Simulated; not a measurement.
# Direct or indirect: HfSeS sheet (P3m1)

```
CELL_PARAMETERS angstrom
3.71132 0.00000 0.00000
-5.56698 3.21410 0.00000
0.00000 0.00000 29.79458
ATOMIC_POSITIONS crystal
Hf 0.00000 0.00000 0.31484
Se 0.00000 0.66667 0.36947
S 0.00000 0.33333 0.26817
```

Method: PBE, independent particles, without spin-orbit coupling, line width 0.1 eV (Gaussian). The band structure gives a fundamental gap of 0.84 eV. The spectrum of vertical transitions near the edge:

| E (eV) | absorbance (%), E ∥ xy |
| --- | --- |
| 0.36 | 0.00 |
| 0.48 | 0.00 |
| 0.60 | 0.00 |
| 0.72 | 0.00 |
| 0.84 | 0.00 |
| 0.96 | 0.00 |
| 1.08 | 0.00 |
| 1.20 | 0.00 |
| 1.32 | 0.00 |
| 1.44 | 0.02 |
| 1.56 | 0.64 |
| 1.68 | 2.92 |
| 1.80 | 4.55 |
| 1.92 | 9.22 |
| 2.04 | 18.18 |
| 2.16 | 20.99 |
| 2.28 | 15.45 |
| 2.40 | 11.07 |
| 2.52 | 8.38 |
| 2.64 | 6.57 |
| 2.76 | 5.34 |
| 2.88 | 4.42 |

Task: Is the gap direct or indirect, and about where do vertical transitions set in?

Result: Indirect, by the band path, whose least direct gap is 1.63 eV. The curves fit this: they stay near zero above 0.84 eV and rise only from about 1.6 eV, though a forbidden direct transition would look alike. Lines are broadened by 0.1 eV, which spreads the edge, and phonons, which would give weak absorption from the fundamental gap up, are left out.

Cells made by substitution are models, which may or may not match a known phase.

Measured cost of the runs behind these results (PBE, HfSeS, 3 atoms, k-mesh 12×12×1, cutoff 420 eV), all on 4 threads of Arm Neoverse V2, shared host:

| run | dense mesh | wall time |
| --- | --- | --- |
| cell relaxation | – | 23 s |
| SCF and bands | – | 14 s |
| SCF and optical response | 30×30×1 | 3.4 min |

[Logs are printed without paths, hosts, clocks, repeated set-up lines and the standing remarks that a program may print on its own settings, such as how far it seeks lower states.]
